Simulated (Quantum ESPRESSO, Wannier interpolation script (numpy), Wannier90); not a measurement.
# GaCo: Hall response under strain, part 2 of 2

How sensitive is the Hall response of GaCo to the lattice?

Quantum ESPRESSO and Wannier90; PBE, plane waves, spinors with spin–orbit coupling; Wannier interpolation.

So far. Step 2 (Self-consistent run, Quantum ESPRESSO): The largest moment falls to 0.14 μB, under the 0.15 μB that was set as the limit, so the next steps treat the state as non-magnetic and average over time reversal.

### Step 7. The state with spin–orbit coupling, Quantum ESPRESSO

Level of this step: PBE plane-wave DFT on spinors with spin-orbit coupling, PseudoDojo norm-conserving fully relativistic potentials (Quantum ESPRESSO).

The cell is changed (axial strain +0.040, counted from the unstrained cell), and the chain is run anew.

Starting order: parallel moments, majority spin along (0.00, 0.00, 1.00).

The cell differs from the one that the last finished run ended in (a 2.878 → 2.822 Å, b 2.878 → 2.822 Å, c 2.878 → 2.993 Å).

File scf.in:

```
&control
  calculation = 'scf', prefix = 'w', outdir = './tmp', pseudo_dir = './pseudo'
/
&system
  ibrav = 0, nat = 2, ntyp = 2
  ecutwfc = 82
  occupations = 'smearing', smearing = 'fd', degauss = 0.003675
  nbnd = 47
  noncolin = .true., lspinorb = .true.
  starting_magnetization(2) = 0.176, angle1(2) = 0.0000, angle2(2) = 0.0000
/
&electrons
  conv_thr = 1e-09, mixing_beta = 0.4, mixing_mode = 'plain', electron_maxstep = 100
/
CELL_PARAMETERS angstrom
 2.82211118 0.00000000 0.00000000
 0.00000000 2.82211118 0.00000000
 0.00000000 0.00000000 2.99312000
ATOMIC_SPECIES
 Ga 1.0 Ga.upf
 Co 1.0 Co.upf
ATOMIC_POSITIONS crystal
 Ga 0.50000000 0.50000000 0.50000000
 Co 0.00000000 0.00000000 0.00000000
K_POINTS automatic
 7 7 7 0 0 0
```

Started as:

```bash
OMP_NUM_THREADS=1 mpirun -n 4 pw.x -nk 4 -in scf.in > scf.out
```

Log:

```text
[excerpt: banner, timings and solver notes left out]
[banner, memory and clock lines left out]
     bravais-lattice index     =            0
     lattice parameter (alat)  =       5.3330  a.u.
     unit-cell volume          =     160.8677 (a.u.)^3
     number of atoms/cell      =            2
     number of atomic types    =            2
     number of electrons       =        30.00
[...]
xc contribution           =     -98.11396609 Ry
     ewald contribution        =    -304.08609142 Ry
     total magnetization       =    -0.00     0.00     0.00 Bohr mag/cell
     absolute magnetization    =     0.01 Bohr mag/cell
     convergence has been achieved in  64 iterations
     XML data file, charge density, pseudopotentials, collected wavefunctions
                                        0.00s GPU  (    2630 calls)
                                        0.00s GPU  (    2630 calls)
[key lines of the parts left out:]
!    total energy              =    -458.98774303 Ry
the Fermi energy is    18.0337 ev
```

Elapsed: 3.4 min, on 4 MPI ranks of Arm Neoverse V1, shared host.

Read from the output:

* Fermi energy: 18.03 eV
* magnetization: 0, 0, 0 μB
* absolute magnetization: 0.01 μB

The moments are lost.

### Step 8. Wannier90

Wannier90 is run for this member, with no localisation steps.

File w.win:

```
num_wann = 26
num_bands = 54
exclude_bands = 1-18
dis_win_max = 57.28
dis_froz_max = 21.03
dis_num_iter = 100
dis_conv_tol = 1e-7
dis_mix_ratio = 0.8
num_iter = 0
conv_tol = 1e-6
conv_window = 4
num_print_cycles = 50
guiding_centres = true
spinors = true
spn_formatted = true
write_u_matrices = true
begin projections
f=0.500000,0.500000,0.500000:s;p
f=0.000000,0.000000,0.000000:s;p;d
end projections
begin unit_cell_cart
ang
 2.82211118 0.00000000 0.00000000
 0.00000000 2.82211118 0.00000000
 0.00000000 0.00000000 2.99312000
end unit_cell_cart
begin atoms_frac
Ga 0.50000000 0.50000000 0.50000000
Co 0.00000000 0.00000000 0.00000000
end atoms_frac
mp_grid = 5 5 5
begin kpoints
 0.0000000000 0.0000000000 0.0000000000
 0.0000000000 0.0000000000 0.2000000000
 0.0000000000 0.0000000000 0.4000000000
 ... (the rest of the uniform mesh)
end kpoints
```

Started as:

```bash
OMP_NUM_THREADS=1 mpirun -n 4 wannier90.x w > wannier90.out
```

Log:

```text
[excerpt: banners, tables of k-points and intermediate centres left out]
                                    SYSTEM
                                    ------
                              Lattice Vectors (Ang)
                    a_1     2.822111   0.000000   0.000000
                    a_2     0.000000   2.822111   0.000000
                    a_3     0.000000   0.000000   2.993120
                   Unit Cell Volume:      23.83814  (Ang^3)
                        Reciprocal-Space Vectors (Ang^-1)
                    b_1     2.226413   0.000000   0.000000
[...]
 All done: wannier90 exiting
```

Hardware: 4 MPI ranks.

Read from the output:

| Property | Result |
| --- | --- |
| gauge-invariant spread | 18.13 Å² |
| diagonal spread | 1.03e-5 Å² |
| off-diagonal spread | 13.73 Å² |
| total spread | 31.86 Å² |

### Step 9. Berry-phase sums

The same sums are made on Wannier90's model.

File berry.in:

```
seed = w
model = wannier90
reduce_mesh = true
fermi_energy = 18.03366
temperature = 200
threads = 4
electrons = 12
meshes = 25 25 25  60 60 60  85 85 85
outer_window = 5.75 57.28
frozen_window = 5.75 21.03
l_leaves_out = 4  # p shells of the metals
broadening = 0.2
```

Started as:

```bash
python berry.py berry.in
```

Log:

```text
Wannier interpolation of Berry-phase quantities

 bands 54, functions 26, k-points 125 (5 5 5), neighbours 6
 states in the outer window: 42 to 52; frozen: 12 to 16
 subspace: Omega_I = 18.1316 A^2 [...]; least singular value of the projections 3.52e-01; [...]; share on the trial orbitals 0.9683
 total spread 31.8632 A^2
   n      centre (A)                     spread (A^2)
   1    1.4111    1.4111    1.4966     1.5728
   2    1.4111    1.4111    1.4966     1.5728
   3    1.4111    1.4111    1.4966     1.5146
   4    1.4111    1.4111    1.4966     1.5145
   5    1.4111    1.4111    1.4966     1.4819
   6    1.4111    1.4111    1.4966     1.4819
[...]
sums are averaged over 32 operations of the point group (16 with time reversal)
 Fermi level of the model for 12 electrons at 200 K: 17.9957 eV (-38 meV from the typed one)
 model ready after 7 s

 anomalous Hall conductivity at the Fermi level (S/cm)
   mesh            T = 0: yz          zx          xy    |  T: yz          zx          xy       seconds   points summed
   25   25   25          0.0         0.0         0.0  |         0.0         0.0         0.0       6.0     15625
   60   60   60          0.0         0.0         0.0  |         0.0         0.0         0.0       9.1     24500
   85   85   85          0.0         0.0         0.0  |         0.0         0.0         0.0      18.8     50625
 mesh 25 25 25: spin Hall z:xy x:yz y:zx     138.3     173.8     170.4; orbital     628.9    1008.6    1375.0; Nernst   0.000   0.000   0.000
 mesh 60 60 60: spin Hall z:xy x:yz y:zx     144.4     168.7     175.6; orbital     644.6    1014.5    1358.4; Nernst   0.000   0.000   0.000
 mesh 85 85 85: spin Hall z:xy x:yz y:zx     153.2     167.5     167.2; orbital     645.9    1013.9    1355.9; Nernst   0.000   0.000   0.000
 largest part removed by the averaging on the shifted mesh 25 25 25 (noise of model and mesh): ahc 3, shc 10, ohc 23

 at the Fermi level, T = 200 K: states below 12.000, density of states 1.310 /eV a cell
[...]
plasma energies xx yy zz (eV):    3.813    3.813    4.650
[...]
spin Hall conductivity ((hbar/e) S/cm); rows current, columns field
   x         0.0        0.0        0.0
             0.0        0.0      167.5
             0.0     -167.2        0.0
   y         0.0        0.0     -167.5
             0.0        0.0        0.0
           167.2        0.0        0.0
   z         0.0      153.2        0.0
          -153.2        0.0        0.0
             0.0        0.0        0.0
 orbital (atom-centred) Hall conductivity ((hbar/e) S/cm); rows current, columns field
   x         0.0        0.0        0.0
             0.0        0.0     1013.9
             0.0    -1355.9        0.0
   y         0.0        0.0    -1013.9
             0.0        0.0        0.0
          1355.9        0.0        0.0
   z         0.0      645.9        0.0
          -645.9        0.0        0.0
             0.0        0.0        0.0
[...]
done after 41 s
```

It took 41 s on 4 threads; peak memory 0.4 GiB.

The model could not be held against a path, so its sums are not taken as properties.

Numbers from this step:

```
least singular value of the projections : 0.3519
```

### Step 10. What came out

* comparison: none obtained

**Reading.** Fewer than two runs gave values that stand (unstrained: the model could not be checked on a path, axial strain +0.040: the model could not be checked on a path, volume strain +0.060: the model could not be checked on a path and volume strain +0.030: the model could not be checked on a path), so the series gives no comparison.

[Logs and program files are shortened in this print: banners, set-up blocks, solver, clock and traceback lines can be left out without a mark of their own.]

[Logs are printed without paths, hosts, clocks, repeated set-up lines and the standing remarks that a program may print on its own settings, such as how far it seeks lower states.]

[Hosts, paths, dates, database ids (printed as entryN), source tags and the programs' standing remarks are cut or masked in the printed files.]

[Where a cell is said to come from a database of computed structures, the database is the Materials Project.]

[Lattice constants of own cells that a recipe calls measured were typed without a cited source.]

[This study's Quantum ESPRESSO runs used version 7.5.]
